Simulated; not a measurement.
# LuTlTeSe (model structure): what the settings do to the optical spectrum

How far do the settings move the optical read-outs of LuTlTeSe (model structure)? The structure is a model built here, which may or may not match a known phase. It was built so: 1 of the 2 Te atoms of the cell replaced by Se in the R-3m structure of LuTlTe2.

Method: DFT, PBE, plane-wave PAW, default files, scalar-relativistic, independent-particle optical response without local fields.

## 1. The starting structure

Symmetry: R3m, No. 160, trigonal system. Conventional cell: a = 4.258 Å, b = 4.258 Å, c = 23.748 Å, α = 90.00°, β = 90.00°, γ = 120.00°. Nearest to Tl lie 3 Te at 3.37 Å and 3 Se at 3.37 Å. Nearest to Lu lie 3 Se at 2.96 Å and 3 Te at 2.96 Å. Te has 3 Lu at 2.96 Å and 3 Tl at 3.37 Å nearest. Se has 3 Lu at 2.96 Å and 3 Tl at 3.37 Å nearest. 1 of the 2 Te atoms of the cell replaced by Se in the R-3m structure of LuTlTe2. Farther neighbours and most contacts between anions are not listed.

Structure file:

```cif
data_structure
_symmetry_space_group_name_H-M 'R3m:H'
_symmetry_Int_Tables_number 160
_cell_length_a 4.2584
_cell_length_b 4.2584
_cell_length_c 23.7480
_cell_angle_alpha 90.000
_cell_angle_beta 90.000
_cell_angle_gamma 120.000
_cell_volume 372.95
loop_
_atom_site_label
_atom_site_type_symbol
_atom_site_symmetry_multiplicity
_atom_site_Wyckoff_symbol
_atom_site_fract_x
_atom_site_fract_y
_atom_site_fract_z
_atom_site_occupancy
Tl1 Tl 3 a 0.00000 0.00000 0.00000 1
Lu1 Lu 3 a 0.33333 0.66667 0.16667 1
Te1 Te 3 a 0.00000 0.00000 0.23600 1
Se1 Se 3 a 0.66667 0.33333 0.09733 1
```

## 2. Relaxation

Spectra hang on bond lengths, so the cell is first brought to its minimum.

This step: DFT, PBE, plane-wave PAW, default files, scalar-relativistic, relaxation.

input.yaml reads:

```yaml
crystal:
  lattice:
    - [2.12920797, 1.2292988, 7.91600688]
    - [-2.12920797, 1.2292988, 7.91600688]
    - [0.0, -2.45859759, 7.91600688]
  atoms:
    - { symbol: Tl, position: [0.0, 0.0, 0.0] }
    - { symbol: Lu, position: [0.5, 0.5, 0.5] }
    - { symbol: Te, position: [0.76399679, 0.76399679, 0.76399679] }
    - { symbol: Se, position: [0.23600321, 0.23600321, 0.23600321] }
kpoints:
  mp_grid: { grid: [6, 6, 6] }
scf:
  occupations: { method: fermi_dirac, width: 0.05 }
hamiltonian:
  xc: pbe
  pseudopotentials: { kind: paw }
output:
  forces: true
  stress: true
relax:
  f_tol: 0.02
  max_steps: 50
  cell: {}
```

Run with:

```sh
dft run input.yaml --threads 4 --pin off --max-ram 8192MiB --backend cpu --events-out ev --progress --plain --runs-dir out
```

Numbers of over 12 decimals in the logs are rounded to 6 here.

The log of the run:

```text
[...]
cell:  # Å, volume = 125.4461 Å³
    - [2.125733, 1.227292, 8.013997]
    - [-2.125733, 1.227292, 8.013997]
    - [0, -2.454585, 8.013997]
  atoms:
    - { symbol: Tl, position: [-0.0020574, -0.0020574, -0.0020574] }
    - { symbol: Lu, position: [0.505658, 0.505658, 0.505658] }
    - { symbol: Te, position: [0.763725, 0.763725, 0.763725] }
    - { symbol: Se, position: [0.232674, 0.232674, 0.232674] }
[key lines of the parts left out:]
SCF converged after 7 iterations
Free energy (F): -38630.211231 eV
Fermi energy:    9.743398 eV
P = ⅓ Tr σ = -0.0053 GPa (-0.053 kbar)
```

Elapsed: 43 s, on 4 threads of Arm Neoverse V1, shared host; peak memory 0.55 GiB.

Relaxation path:

```tsv
step	energy less that of the first step (eV)	largest force component (eV/Å)	pressure (GPa)	volume (Å³)
1	0.0000	1.5060	0.42	124.32
2	-0.1133	0.6324	-0.16	125.17
3	-0.1405	0.0432	-0.01	125.16
4	-0.1422	0.0486	0.03	125.09
5	-0.1426	0.0284	-0.06	125.68
6	-0.1428	0.0188	-0.01	125.45
7*	-0.1430	0.0187	-0.01	125.45
```

Relaxation steps marked * repeat the geometry before them on a plane-wave basis chosen anew for their cell, so energy and pressure can jump there.

The run keeps the 6 symmetry operations that it works with, so distortions that break them were not tested.

```tsv
conventional cell, symmetrised	before	after	change
a (Å)	4.258	4.251	-0.2 %
b (Å)	4.258	4.251	-0.2 %
c (Å)	23.748	24.042	+1.2 %
volume (Å³/atom)	31.08	31.36	+0.9 %
```

The atoms that moved most (Å, as changes of fractional coordinates times the final cell):

```tsv
atom	dx	dy	dz	length
Lu2	0.000	0.000	0.136	0.136
Se4	0.000	0.000	-0.080	0.080
Tl1	0.000	0.000	-0.049	0.049
Te3	0.000	0.000	-0.007	0.007
```

The relaxed structure:

```xyz
4
Lattice="2.1257 1.2273 8.0140 -2.1257 1.2273 8.0140 0.0000 -2.4546 8.0140" Properties=species:S:1:pos:R:3 pbc="T T T"
Tl    0.0000    0.0000   -0.0495
Lu    0.0000    0.0000   12.1570
Te    0.0000    0.0000   18.3615
Se    0.0000    0.0000    5.5939
```

The relaxation ends with a largest force component of 0.019 eV/Å and a pressure of -0.01 GPa.

## 3. Spectrum

With the density converged, the vertical transitions are summed over the zone.

This step: DFT, PBE, plane-wave PAW, default files, scalar-relativistic, independent-particle optical response without local fields.

input.yaml reads:

```yaml
crystal:
  lattice:
    - [2.1257326152, 1.2272922993, 8.013997283]
    - [-2.1257326152, 1.2272922993, 8.013997283]
    - [0.0, -2.4545845936, 8.0139972838]
  atoms:
    - { symbol: Tl, position: [-0.0020573958, -0.0020573958, -0.0020573958] }
    - { symbol: Lu, position: [0.5056580835, 0.5056580835, 0.5056580835] }
    - { symbol: Te, position: [0.7637252062, 0.7637252062, 0.7637252062] }
    - { symbol: Se, position: [0.2326741061, 0.2326741061, 0.2326741061] }
kpoints:
  mp_grid: { grid: [6, 6, 6] }
scf:
  occupations: { method: fixed }
hamiltonian:
  xc: pbe
  pseudopotentials: { kind: paw }
output:
  optics:
    e_range: [0, 22]
    de: 0.05
    sigma: 0.1
    nscf_kmesh: { grid: [10, 10, 10] }
    bands: { spectra_wanted_up_to: 22 }
```

The log of the run:

```text
[...]
Crystal: 4 atoms, lattice volume = 125.446 Å³
Basis set: ecut = 420 eV, 2439 PW (Γ), FFT grids on a1−a3, a2−a3, a3
Bands: 42, of which v1, the nominal top of the filled ones, is band 35 counted from 1 (34 counted from 0)
[...]
k-points: 32 of 216 (time reversal used)
[...]
SCF 1 converged in 13 iterations: F = -38630.211242 eV  dr2 = 6.35e-13
[...]
SCF converged after 13 iterations
Free energy (F): -38630.211242 eV
[...]
Fermi energy:    9.326705 eV
[...]
(head of the table of spectra)
# eps_inf(xx yy zz) = 9.731568 9.731568 10.373787
# eps_inf_bands = all
# eps_inf_summed_bands(xx yy zz) = 9.677533 9.677533 10.319746
# eps_inf_completed(xx yy zz) = 9.731568 9.731568 10.373787
# k_sum = mesh_cells
# eps2_relative_error = 0.0005
# eps_inf_relative_error = 0.0037
# f_sum_n_eff(xx yy zz) = 43.450292 43.450292 43.437225 of n_electrons = 70.000000
# f_sum_n_eff_momentum_only(xx yy zz) = 29.020287 29.020287 29.022457
# n_bands = 106
# n_bands_set_by = photon_energy
# valid_up_to_ev = 32.226405
# evaluated_top_ev = 90.250000
# all_electron_strengths = true
# band_completion = completed
# lanczos_steps = 6
# wanted_up_to_ev = 22.000000
# change_inside_cells = 0.0003 (estimated)
```

Wall time 6.7 min (4 threads); peak memory 3.8 GiB.

Read-outs, printed or worked out from the files:

| Quantity | Value |
| --- | --- |
| electronic dielectric constant ε∞, mean over x, y and z (by symmetry where fewer were run) | 9.946 |
| absorption onset, first axis (α over 10⁴ cm⁻¹, or the direct gap if that lies higher) | 2.252 eV |
| main peak of Im epsilon, first axis | 2.751 eV |
| centre of weight of the strongest loss peak in the window | 16.03 eV |
| photocurrent from vertical transitions in a film 500 nm thick on a perfect mirror (two passes), AM1.5G, no front reflection, all carriers collected | 10.81 mA/cm² |
| least direct gap on the mesh | 1.684 eV |
| bands summed | 106 |
| spectra valid up to | 32.23 eV |
| program's estimate of the k-sum error in Im epsilon | 0.05 % |
| electrons in the f-sum | 43.45 |

Table of Im ε by photon energy; read off at these points:

```tsv
photon energy (eV)	E ∥ x or y	E ∥ z
1.50	0	5.1e-4
2.00	0.0289	0.429
2.50	5.54	1.89
2.75	21.1	7.06
3.00	12.6	13.4
3.50	13.5	30.1
3.60	15.4	31.1
3.85	16.7	22.7
4.00	15.5	17.8
4.50	14.1	15.2
5.00	8.87	9.12
5.50	5.74	5.34
6.00	3.61	3.13
6.50	3.10	2.13
7.00	4.19	1.59
7.50	5.44	1.66
8.00	3.45	2.08
8.50	2.61	2.01
9.00	3.02	2.81
9.50	1.88	2.03
10.00	1.74	2.68
10.50	1.39	2.00
11.00	1.35	1.31
11.50	1.10	0.973
12.00	0.884	0.867
12.50	0.897	0.859
13.00	1.06	0.869
13.50	0.726	0.738
14.00	0.968	1.10
14.50	0.794	0.875
15.00	0.823	0.900
15.50	0.417	0.447
16.00	0.362	0.325
16.50	0.358	0.318
17.00	0.404	0.347
17.50	0.305	0.332
18.00	0.315	0.303
18.50	0.272	0.273
19.00	0.234	0.228
19.50	0.232	0.245
20.00	0.226	0.197
20.50	0.220	0.190
21.00	0.206	0.202
21.50	0.196	0.199
22.00	0.192	0.209
```

## 4. Sum at the mesh points, 9×9×9

Without k·p interpolation the sum runs over the mesh points alone, as most programs do it; it is cheaper and noisier.

Edit input.yaml of step 3 so:

```diff
@@ -22,3 +22,4 @@
     sigma: 0.1
-    nscf_kmesh: { grid: [10, 10, 10] }
+    nscf_kmesh: { grid: [9, 9, 9] }
+    kdotp_interpolation: "off"
     bands: { spectra_wanted_up_to: 22 }
```

The log of the run:

```text
[...]
Crystal: 4 atoms, lattice volume = 125.446 Å³
Basis set: ecut = 420 eV, 2439 PW (Γ), FFT grids on a1−a3, a2−a3, a3
Bands: 42, of which v1, the nominal top of the filled ones, is band 35 counted from 1 (34 counted from 0)
[...]
k-points: 32 of 216 (time reversal used)
[...]
SCF 1 converged in 13 iterations: F = -38630.211242 eV  dr2 = 6.35e-13
[...]
SCF converged after 13 iterations
Free energy (F): -38630.211242 eV
[...]
Fermi energy:    9.326705 eV
[...]
(head of the table of spectra)
# eps_inf(xx yy zz) = 9.810773 9.810773 10.376087
# eps_inf_bands = all
# eps_inf_summed_bands(xx yy zz) = 9.756739 9.756739 10.322063
# eps_inf_completed(xx yy zz) = 9.810773 9.810773 10.376087
# k_sum = mesh_points (output.optics.kdotp_interpolation: off)
# eps_inf_relative_error = 0.0096
# f_sum_n_eff(xx yy zz) = 43.432340 43.432340 43.418200 of n_electrons = 70.000000
# f_sum_n_eff_momentum_only(xx yy zz) = 29.042375 29.042375 29.024523
# n_bands = 106
# n_bands_set_by = photon_energy
# valid_up_to_ev = 32.297180
# evaluated_top_ev = 90.250000
# all_electron_strengths = true
# band_completion = completed
# lanczos_steps = 6
# wanted_up_to_ev = 22.000000
```

It took 84 s on 4 threads; peak memory 1.5 GiB.

Numbers from this step:

* electronic dielectric constant ε∞, mean over x, y and z (by symmetry where fewer were run): 9.999
* centre of weight of the strongest loss peak in the window: 16.00 eV
* least direct gap on the mesh: 1.773 eV
* spectra valid up to: 32.30 eV
* electrons in the f-sum: 43.43

The sum runs over mesh points 0.19 Å⁻¹ apart with no interpolation, so peaks are partly noise of the mesh and static values carry its error.

The Im ε, E ∥ x or y has structure finer than the step of the table below, so its rows give means over 0.5 eV, whole bins alone (the curve runs from 0 to 22 eV). Peaks (eV: height): base run 2.75: 21.1, 3.85: 16.7, 7.45: 5.59; sum at the mesh points, 9×9×9 2.65: 24.2, 3.65: 19.1, 7.30: 6.25.

The runs together, line E ∥ x or y. Im ε, E ∥ x or y against photon energy; means over each step:

```tsv
photon energy (eV)	base run	sum at the mesh points, 9×9×9
1.5	1.7e-4	0
2.0	0.0644	0.128
2.5	8.21	11.2
3.0	14.1	10.6
3.5	13.6	14.8
4.0	16.0	15.9
4.5	13.9	13.8
5.0	9.28	9.23
5.5	5.80	5.88
6.0	3.68	3.60
6.5	3.13	3.21
7.0	4.39	4.29
7.5	5.01	5.02
8.0	3.39	3.38
8.5	2.75	2.83
9.0	2.86	2.77
9.5	1.89	1.92
10.0	1.69	1.65
10.5	1.42	1.48
11.0	1.35	1.35
11.5	1.10	1.09
12.0	0.882	0.876
12.5	0.894	0.902
13.0	1.01	0.999
13.5	0.780	0.786
14.0	0.952	0.960
14.5	0.832	0.816
15.0	0.765	0.785
15.5	0.441	0.427
16.0	0.375	0.382
16.5	0.372	0.369
17.0	0.389	0.389
17.5	0.325	0.332
18.0	0.305	0.298
18.5	0.263	0.260
19.0	0.239	0.246
19.5	0.229	0.227
20.0	0.228	0.228
20.5	0.226	0.220
21.0	0.209	0.215
21.5	0.198	0.193
```

ε∞ goes from 9.95 to 10.00, the least direct gap goes from 1.68 to 1.77 eV and the centre of weight of the strongest loss peak stays at 16.0 eV, in 21 % of the base run's time.

## 5. Norm-conserving files

Norm-conserving potentials need a higher cutoff and treat the core region otherwise than PAW, so they check the potentials.

This step: DFT, PBE, plane waves, norm-conserving files, scalar-relativistic, independent-particle optical response without local fields.

Edit input.yaml of step 4 so:

```diff
@@ -16,3 +16,3 @@
   xc: pbe
-  pseudopotentials: { kind: paw }
+  pseudopotentials: { kind: nc }
 output:
@@ -22,4 +22,3 @@
     sigma: 0.1
-    nscf_kmesh: { grid: [9, 9, 9] }
-    kdotp_interpolation: "off"
+    nscf_kmesh: { grid: [10, 10, 10] }
     bands: { spectra_wanted_up_to: 22 }
```

The log of the run:

```text
[...]
Crystal: 4 atoms, lattice volume = 125.446 Å³
Basis set: ecut = 1360.569312 eV, 14251 PW (Γ), FFT grids on a1−a3, a2−a3, a3
Bands: 42, of which v1, the nominal top of the filled ones, is band 35 counted from 1 (34 counted from 0)
[...]
k-points: 32 of 216 (time reversal used)
[...]
SCF 1 converged in 10 iterations: F = -14969.653077 eV  dr2 = 7.11e-8
[...]
SCF converged after 10 iterations
Free energy (F): -14969.653077 eV
[...]
Fermi energy:    9.763129 eV
[...]
(head of the table of spectra)
# eps_inf(xx yy zz) = 9.808898 9.808898 10.438923
# eps_inf_bands = all
# eps_inf_summed_bands(xx yy zz) = 9.735951 9.735951 10.365845
# eps_inf_completed(xx yy zz) = 9.808898 9.808898 10.438923
# k_sum = mesh_cells
# eps2_relative_error = 0.0008
# eps_inf_relative_error = 0.0037
# f_sum_n_eff(xx yy zz) = 45.870271 45.870271 45.831481 of n_electrons = 70.000000
# f_sum_n_eff_momentum_only(xx yy zz) = 53.581316 53.581316 53.457678
# n_bands = 109
# n_bands_set_by = photon_energy
# valid_up_to_ev = 33.510421
# evaluated_top_ev = 91.750000
# band_completion = completed
# lanczos_steps = 15
# wanted_up_to_ev = 22.000000
# change_inside_cells = 0.0002 (estimated)
```

The job ended after 32 min (4 threads; peak memory 5.9 GiB; 1.9 h of CPU time).

This step gave:

```
electronic dielectric constant ε∞, mean over x, y and z (by symmetry where fewer were run)                                                          : 10.02
absorption onset, first axis (α over 10⁴ cm⁻¹, or the direct gap if that lies higher)                                                               : 2.250 eV
main peak of Im epsilon, first axis                                                                                                                 : 2.747 eV
centre of weight of the strongest loss peak in the window                                                                                           : 15.98 eV
photocurrent from vertical transitions in a film 500 nm thick on a perfect mirror (two passes), AM1.5G, no front reflection, all carriers collected : 10.85 mA/cm²
least direct gap on the mesh                                                                                                                        : 1.682 eV
bands summed                                                                                                                                        : 109
spectra valid up to                                                                                                                                 : 33.51 eV
program's estimate of the k-sum error in Im epsilon                                                                                                 : 0.08 %
electrons in the f-sum                                                                                                                              : 45.87
```

The runs together, line E ∥ x or y. The Im ε, E ∥ x or y by photon energy; read off at these points:

```tsv
photon energy (eV)	base run	norm-conserving files
1.50	0	0
2.00	0.0289	0.0295
2.50	5.54	5.70
2.75	21.1	21.2
3.00	12.6	12.5
3.50	13.5	13.5
3.85	16.7	16.7
4.00	15.5	15.5
4.50	14.1	14.1
5.00	8.87	8.90
5.50	5.74	5.75
6.00	3.61	3.64
6.50	3.10	3.13
7.00	4.19	4.23
7.50	5.44	5.51
8.00	3.45	3.54
8.50	2.61	2.66
9.00	3.02	3.38
9.50	1.88	1.87
10.00	1.74	1.77
10.50	1.39	1.46
11.00	1.35	1.43
11.50	1.10	1.12
12.00	0.884	0.888
12.50	0.897	0.908
13.00	1.06	1.07
13.50	0.726	0.749
14.00	0.968	0.983
14.50	0.794	0.818
15.00	0.823	0.847
15.50	0.417	0.432
16.00	0.362	0.379
16.50	0.358	0.369
17.00	0.404	0.415
17.50	0.305	0.327
18.00	0.315	0.337
18.50	0.272	0.284
19.00	0.234	0.246
19.50	0.232	0.246
20.00	0.226	0.242
20.50	0.220	0.234
21.00	0.206	0.221
21.50	0.196	0.210
22.00	0.192	0.205
```

ε∞ goes from 9.95 to 10.0, the least direct gap stays at 1.68 eV, the onset stays at 2.25 eV and the main peak stays at 2.75 eV, at 4.7 times the base run's time.

## 6. Runs side by side

Times are for 4 threads of Arm Neoverse V1, shared host. The runs compared:

```tsv
no.	run	least direct gap on the mesh (eV)	electronic dielectric constant ε∞, mean over x, y and z (by symmetry where fewer were run)	centre of weight of the strongest loss peak in the window (eV)	time	memory (GiB)
1	spectrum	1.684	9.946	16.03	6.7 min	3.8
2	sum at the mesh points, 9×9×9 (k not converged)	1.773	9.999	16.00	84 s	1.5
3	norm-conserving files	1.682	10.02	15.98	32 min	5.9
```

## 7. What came out

| Property | Result |
| --- | --- |
| electronic dielectric constant ε∞, mean over x, y and z (by symmetry where fewer were run) (independent particles) | 9.95 |
| absorption onset, first axis (α over 10⁴ cm⁻¹, or the direct gap if that lies higher) | 2.25 eV |
| main peak of Im epsilon, first axis | 2.75 eV |
| centre of weight of the strongest loss peak in the window, first axis | 16.0 eV |
| photocurrent from vertical transitions in a film 500 nm thick on a perfect mirror (two passes), AM1.5G, no front reflection, all carriers collected | 10.8 mA/cm² |

**Reading.** ε∞ changes by under 1 % in “norm-conserving files” and “sum at the mesh points, 9×9×9”. The absorption coefficient passes 10⁴ cm⁻¹ only at 2.25 eV, 0.57 eV above the least direct gap: the lowest transitions are weak or forbidden for this polarisation, or few states take part. Across the runs of step 6 the least direct gap on the mesh runs from 1.68 eV (norm-conserving files) to 1.77 eV (sum at the mesh points, 9×9×9 (k not converged)), while the wall time spans a factor of 23. Excitons and phonon-assisted transitions are missing, and so are local fields; PBE gaps are as a rule too small, which pulls the onset down and ε∞ up, while the missing spin-orbit coupling works the other way with such heavy atoms. In the base run ε includes the program's bounded estimate of what the bands above those summed add. Spin-orbit coupling is left out although heavy atoms are present.

[Logs are printed without paths, hosts, clocks, repeated set-up lines and the standing remarks that a program may print on its own settings, such as how far it seeks lower states.]

[Hosts, paths, dates, database ids (printed as entryN), source tags and the programs' standing remarks are cut or masked in the printed files.]
